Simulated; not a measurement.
# The vacancy V_O in CaO (Fm-3m) at charge +2, part 2 of 2

Wanted: the geometry of V_O at charge +2 in CaO (Fm-3m), and the states that it brings. We take a cell of 64 host atoms with 1 O taken out.

Plane-wave PAW DFT, r2SCAN; relaxation and single points of a defect supercell at fixed charge in a uniform background.

So far: The structure; Relaxation, r2SCAN.

### Step 3. Levels and charges at this geometry

Level of this step: plane-wave PAW DFT, r2SCAN; single point of a charged defect supercell on the structure relaxed with r2SCAN; PAW set soft_1.

Defect states can disperse in a cell of this size, so the energy is taken again at a 2×2×2 shifted mesh, on the relaxed structure. This run also reports how far each state near the gap is spread.

The sampling is now a 2×2×2 shifted mesh.

qp2.point/input.yaml reads:

```yaml
crystal:
  checkpoint: "../qp2.relax.run"
  host: checkpoint
total_charge: 2
basis:
  ecutwfc: 500
  xc_grid: 2
hamiltonian:
  xc: r2scan
  pseudopotentials: { kind: paw, paw: { folder: soft_1 } }
kpoints:
  mp_grid: { grid: [2, 2, 2], shift: [0.5, 0.5, 0.5] }
scf:
  occupations: { method: fermi_dirac, width: 0.01 }
  max_iter: 100
output:
  forces: true
  eigenvalues: true
  charged_corrections:
    epsilon: 3.85
    static_epsilon: 16.67
    defect_position: [0.25, 0.5, 0.5]
  eigenstates: { localisation: true }
  populations: true
  band_densities: [{ bands: [v1, v1] }, { bands: [c1, c1] }]
  write_density: true
  write_potential: true
  volumetric_format: npy
  elf: true
checkpoint:
  read: "../qp2.relax.run"
  write: "../qp2.point.run"
  compress: false
  write_wavefunctions: false
  write_every: 100000
```

Run with:

```
> dft run input.yaml --threads 4 --pin off --max-ram 15073MiB --backend cpu --events-out ev --progress --plain --runs-dir out
```

Numbers of over 12 decimals in the logs are rounded to 6 here.

The log of the run:

```text
[...]
crystal.checkpoint: the structure is that of <dir>, a `relax` run, at its step 5: its result, under r2scan at a charge of 2 e; 63 atoms read, 0 with a starting moment; crystal.structure_sha256 for this input is
[...]
Crystal: 63 atoms, lattice volume = 882.186 Å³
Basis set: ecut = 500 eV, 22335 PW (Γ), exchange–correlation on 144×144×144 points (8 copies of the dense FFT grid, shifted against one another)
Bands: 315, of which v1, the nominal top of the filled ones, is band 252 counted from 1 (251 counted from 0)
Symmetry: 1 space group operations
[...]
k-points: 4 of 8 (time reversal used)
[...]
SCF iter   5: F=-76057.761312 eV  HF=-76057.761312 eV  |F-HF|=1.58e-8  |Δ(HF+E_count)|=   3.62e-9  Δρ=2.11e-6  dr2=3.54e-8  dr2_τ=1.22e-9  ethr=1.98e-11  ⟨swp⟩=20.8  Hψ=10236  notcnv=0
SCF 1 converged in 5 iterations: F = -76057.761312 eV  dr2 = 3.54e-8
[...]
SCF converged after 5 iterations
Free energy (F): -76057.761312 eV
[...]
Internal energy: -76057.761312 eV  (E = F + TS)
E sigma→0 (E₀):  -76057.761312 eV
Fermi energy:    8.534506 eV
[...]
--- Forces (eV/Å), atoms counted from 1 ---
  atom   1  Ca     0.00207484     0.00023712     0.00066146
  atom   2  Ca     0.00135154    -0.00117245     0.00026991
  [... 5 atoms left out ...]
  atom   8  O      0.00136934    -0.00062492     0.00036566
  [... 3 atoms left out ...]
  atom  12  Ca    -0.00091922     0.00351250    -0.00007905
  [... 1 atom left out ...]
  atom  14  O     -0.00043097    -0.00031748    -0.00194281
  [... 4 atoms left out ...]
  atom  19  Ca    -0.00163535    -0.00040013     0.00305967
  [... 5 atoms left out ...]
  atom  25  Ca     0.00179858    -0.00278025    -0.00117708
  [... 1 atom left out ...]
  atom  27  Ca    -0.00109240    -0.00028631    -0.00513553
  atom  28  Ca     0.00218256    -0.00206202     0.00101997
  [... 16 atoms left out ...]
  atom  45  O     -0.00128888     0.00095363    -0.00104214
  [... 6 atoms left out ...]
  atom  52  O     -0.00154733    -0.00052072     0.00255341
  [... 3 atoms left out ...]
  atom  56  Ca    -0.00231604    -0.00033387     0.00069157
  [... 7 atoms left out ...]
  max |Σ_I F_I| component: 2.87e-2 eV/Å
--- Charged-cell corrections in eV (Makov–Payne, q = +2.000 e, ε = 3.850 of the electrons, 16.670 with the ions) ---
[...]
E_corr1          = +2.212954  (monopole, q²α_M/2εL)
  F Makov-Payne    = n/a  (the rows are of the electrons' constant alone; dft place-levels tells what screens the charge)
[...]
--- Band table (eV) ---
[...]
[... further k-points left out ...]
--- Löwdin populations: 63 sites ---
  site symbol       q [e]
     0     Ca      8.3352
     1     Ca      8.3357
  [... 5 atoms left out ...]
     7      O      7.3551
  [... 3 atoms left out ...]
    11     Ca      8.3300
  [... 1 atom left out ...]
    13      O      7.3551
  [... 4 atoms left out ...]
    18     Ca      8.3300
  [... 5 atoms left out ...]
    24     Ca      8.3300
  [... 1 atom left out ...]
    26     Ca      8.3300
    27     Ca      8.3300
  [... 16 atoms left out ...]
    44      O      7.3551
  [... 6 atoms left out ...]
    51      O      7.3551
  [... 3 atoms left out ...]
    55     Ca      8.3300
  [... 7 atoms left out ...]
  spilling = 0.018288 (of n_electrons = 504.000000)
--- Band densities, each state counted as filled ---
  window                                       electrons  max residual (eV)  cut levels
  bands: [v1, v1]                               2.000000             1.8e-9           4
  bands: [c1, c1]                               2.000000             6.6e-5           0
```

Run time: 2.2 min. Hardware: 4 threads of Arm Neoverse V2, shared host; peak memory 6 GiB.

In the SCF lines HF is the Harris–Foulkes energy and dr2 the Hartree energy of the density residual, in eV; the loop may stop once dr2 is under the threshold and the program's other checks hold. Hψ counts applications of the Hamiltonian.

Under r2SCAN at a 2×2×2 shifted mesh the largest force component on this structure is 0.01 eV/Å.

From eigenstates.tsv, first k-point; energies on the run's zero. The participation number counts the atoms that a state is spread over, of 63; bands count from 0.

```
spin  band  energy (eV)  occupation  participation  largest share on  share
both   246        7.041        2.00           21.2               O13   0.07
both   247        7.087        2.00           23.7               O39   0.09
both   248        7.087        2.00           23.6                O6   0.08
both   249        7.105        2.00           24.2               O55   0.07
both   250        7.242        2.00           27.7               O47   0.05
both   251        7.242        2.00           27.7               O37   0.05
both   252        9.820        0.00            9.5              Ca12   0.13
both   253       12.041        0.00           48.2              Ca25   0.04
both   254       12.116        0.00           52.0              Ca25   0.03
both   255       12.116        0.00           52.0              Ca19   0.03
both   256       12.581        0.00           49.3              Ca19   0.03
```

Under r2SCAN at the first k-point of a 2×2×2 shifted mesh, the highest filled state is spread over 28 of 63 atoms, and the lowest empty one, 2.58 eV above it, is spread over 9 of 63 atoms.

Löwdin populations of the atoms near the centre, and their excess over far atoms of the same element, which can also hold differences between inequivalent host sites (the log counts sites from 0):

```
atom  distance from the centre (Å)  electrons  excess
Ca12                          2.58      8.330  -0.004
Ca19                          2.58      8.330  -0.004
Ca56                          2.58      8.330  -0.004
Ca25                          2.58      8.330  -0.004
Ca27                          2.59      8.330  -0.004
Ca28                          2.59      8.330  -0.004
  O8                          3.33      7.355  -0.006
 O45                          3.33      7.355  -0.006
```

Smooth density of the highest filled band in the ac plane at fractional y = 0.500, through the centre, with atoms of Ca and O within 0.45 Å of it.

Ten steps, logarithmic in the rise over the least value, from '_' (0.00 × 1e-2 Å⁻³) to '@' (4.07 × 1e-2 Å⁻³), each cell a mean:
```
..____..::==++++==::..____....____..==**%%##==::____..
..______......__....______..______..::======::..______
....____________________......______....::....______..
--::..________________..::--::..__________________..::
**++--..____....____..--++**++--..____......____..--++
@@##==::____________::==##@@%%++::..............::++%%
%%##==::____________::==**%%##++::..__......__..::==##
++==::..____________..::==++==--..______________..--==
::::..________________..::::::..________..________..::
____________________________________..::--::..________
____________________________________..==**==..________
______________________________..______==##==______..__
______________________________..____..++##++..____..__
____________________________________..--==--..________
....____________________......________......________..
----::..____________..::------::..______________..::--
##++--..____________..--++##**==::..____..______::==**
@@##==::____________::==##@@%%++::..............::++%%
%%**==..____________..--**%%##==::..__......____::==**
==--::..____....____..::--====::..______________..::--
::....________________....::....______......________..
..________________________..________..::--::..________
..______..--::::--..______....____..--++**++--..____..
....__..--++####**--..__..........::==##@@%%==::......
```
Columns run along a (9.6 Å), rows up along c (9.6 Å). Atoms in or near the plane, at fractional coordinates: Ca at (0.00, 0.00), Ca at (0.25, 0.23), O at (0.00, 0.25), O at (0.25, 0.00), Ca at (0.98, 0.50), Ca at (0.25, 0.77), O at (0.00, 0.75), Ca at (0.50, 0.00), Ca at (0.75, 0.25), O at (0.50, 0.25), O at (0.75, 0.00), Ca at (0.52, 0.50), Ca at (0.75, 0.75), O at (0.50, 0.75) and more.

Smooth density of the lowest empty band in the ac plane at fractional y = 0.500, through the centre, with atoms of Ca and O within 0.45 Å of it.

Ten steps, logarithmic in the rise over the least value, from '0' (0.00 Å⁻³) to '9' (0.14 Å⁻³), each cell a mean:
```
000003663000000000001000000
000002332000000000000000000
000001331000001100000000011
100004664000012210000000122
300003663000034321000001134
542125665212455310000000135
662002332002663000000000002
421245665431242000000000002
103567887653001000000000001
225788998875222000000000002
436889999886344441232321444
536899999987355763366643675
536899999986355652354532565
325789999876233111110111113
014678888764101000000000001
202456776642021000000000001
551123333211452000000000002
663024554203664210000000124
421124554211245321000001235
200004774000023211000001123
000003553000001110000000111
000001221000000000000000000
000002553000000000000000000
000002562000000000011100000
```
Columns run along a (9.6 Å), rows up along c (9.6 Å). Atoms in or near the plane, at fractional coordinates: Ca at (0.00, 0.00), Ca at (0.25, 0.23), O at (0.00, 0.25), O at (0.25, 0.00), Ca at (0.98, 0.50), Ca at (0.25, 0.77), O at (0.00, 0.75), Ca at (0.50, 0.00), Ca at (0.75, 0.25), O at (0.50, 0.25), O at (0.75, 0.00), Ca at (0.52, 0.50), Ca at (0.75, 0.75), O at (0.50, 0.75) and more.

Valence density in the ac plane at fractional y = 0.500, through the centre, with atoms of Ca and O within 0.45 Å of it. It is the smooth field of the valence electrons, not physical close to the nuclei.

Ten even steps from '0' (0.0 e/Å³) to '9' (7.7 e/Å³), each cell a mean:
```
631002662001366200147410026
210000110000122000011100002
000000000000000000000000000
000000221000000000001000000
310003663000132000135310002
951004774001496200268620016
741002442001375100146510015
110000000000111000012100001
000000000000000000000000000
000000000000000000000000000
310000000000134200023200024
730000000000378510169610158
520000000000256410147410146
100000000000012100011100012
000000000000000000000000000
000000000000000000000000000
420001221000243100024310013
951003663001596200268620016
631004774000364100157510014
100001442000011000012100001
000000000000000000000000000
000000000000000000000000000
420001331000244100023200014
841003883001487300159610037
```
Columns run along a (9.6 Å), rows up along c (9.6 Å). Atoms in or near the plane, at fractional coordinates: Ca at (0.00, 0.00), Ca at (0.25, 0.23), O at (0.00, 0.25), O at (0.25, 0.00), Ca at (0.98, 0.50), Ca at (0.25, 0.77), O at (0.00, 0.75), Ca at (0.50, 0.00), Ca at (0.75, 0.25), O at (0.50, 0.25), O at (0.75, 0.00), Ca at (0.52, 0.50), Ca at (0.75, 0.75), O at (0.50, 0.75) and more.

### Step 4. What came out

- charge: +2
- total moment: none, the run has no spin polarisation
- energy gained in the first finished relaxation of this state as set up: 2.57 eV, from the randomly displaced start
- largest displacement from the ideal sites: 0.19 Å
- atoms nearest to the centre: Ca 2.58, Ca 2.58, Ca 2.58, Ca 2.58, Ca 2.59, Ca 2.59 Å
- correction by place-levels, image charge and alignment (r2SCAN): 0.35 eV
- highest filled state at the first k-point: spread over 28 of 63 atoms
- lowest empty state at the first k-point: 2.58 eV above it, spread over 9 of 63 atoms

At charge +2 the cell relaxes by 2.57 eV from its start (a figure that depends in part on that start) in its first finished relaxation; after the last one (r2SCAN) atoms stand up to 0.19 Å from the ideal sites; at the first k-point the highest filled state is spread over 28 of 63 atoms and the lowest empty one lies 2.58 eV above it. place-levels (r2SCAN) holds charge +2 at 0 μB, and puts (+2/+1) at 1.54 eV above the valence top, with a gap of 4.20 eV. The energy fell by 2.568 eV from the randomly displaced start; against the sites as typed, Ca27 ends farthest off, by 0.19 Å. Against a neutral run at the same places, place-levels reads the difference in charge as narrow (0.44 Å where it is widest against the cell, wide from 1.66 Å); the carrier so read can be that of either run. What this leaves open: r2SCAN makes the gap too small and tends to spread out bound carriers.

[Logs are printed without paths, hosts, clocks, repeated set-up lines and the standing remarks that a program may print on its own settings, such as how far it seeks lower states.]

[Hosts, paths, dates, database ids (printed as entryN), source tags and the programs' standing remarks are cut or masked in the printed files.]

[A defect's name tells the site on which it was built; relaxed atoms can leave that site.]

[For some hosts the program warned that the k-mesh of the response run may be too coarse for force constants and the static dielectric constant; such warnings are not shown here.]
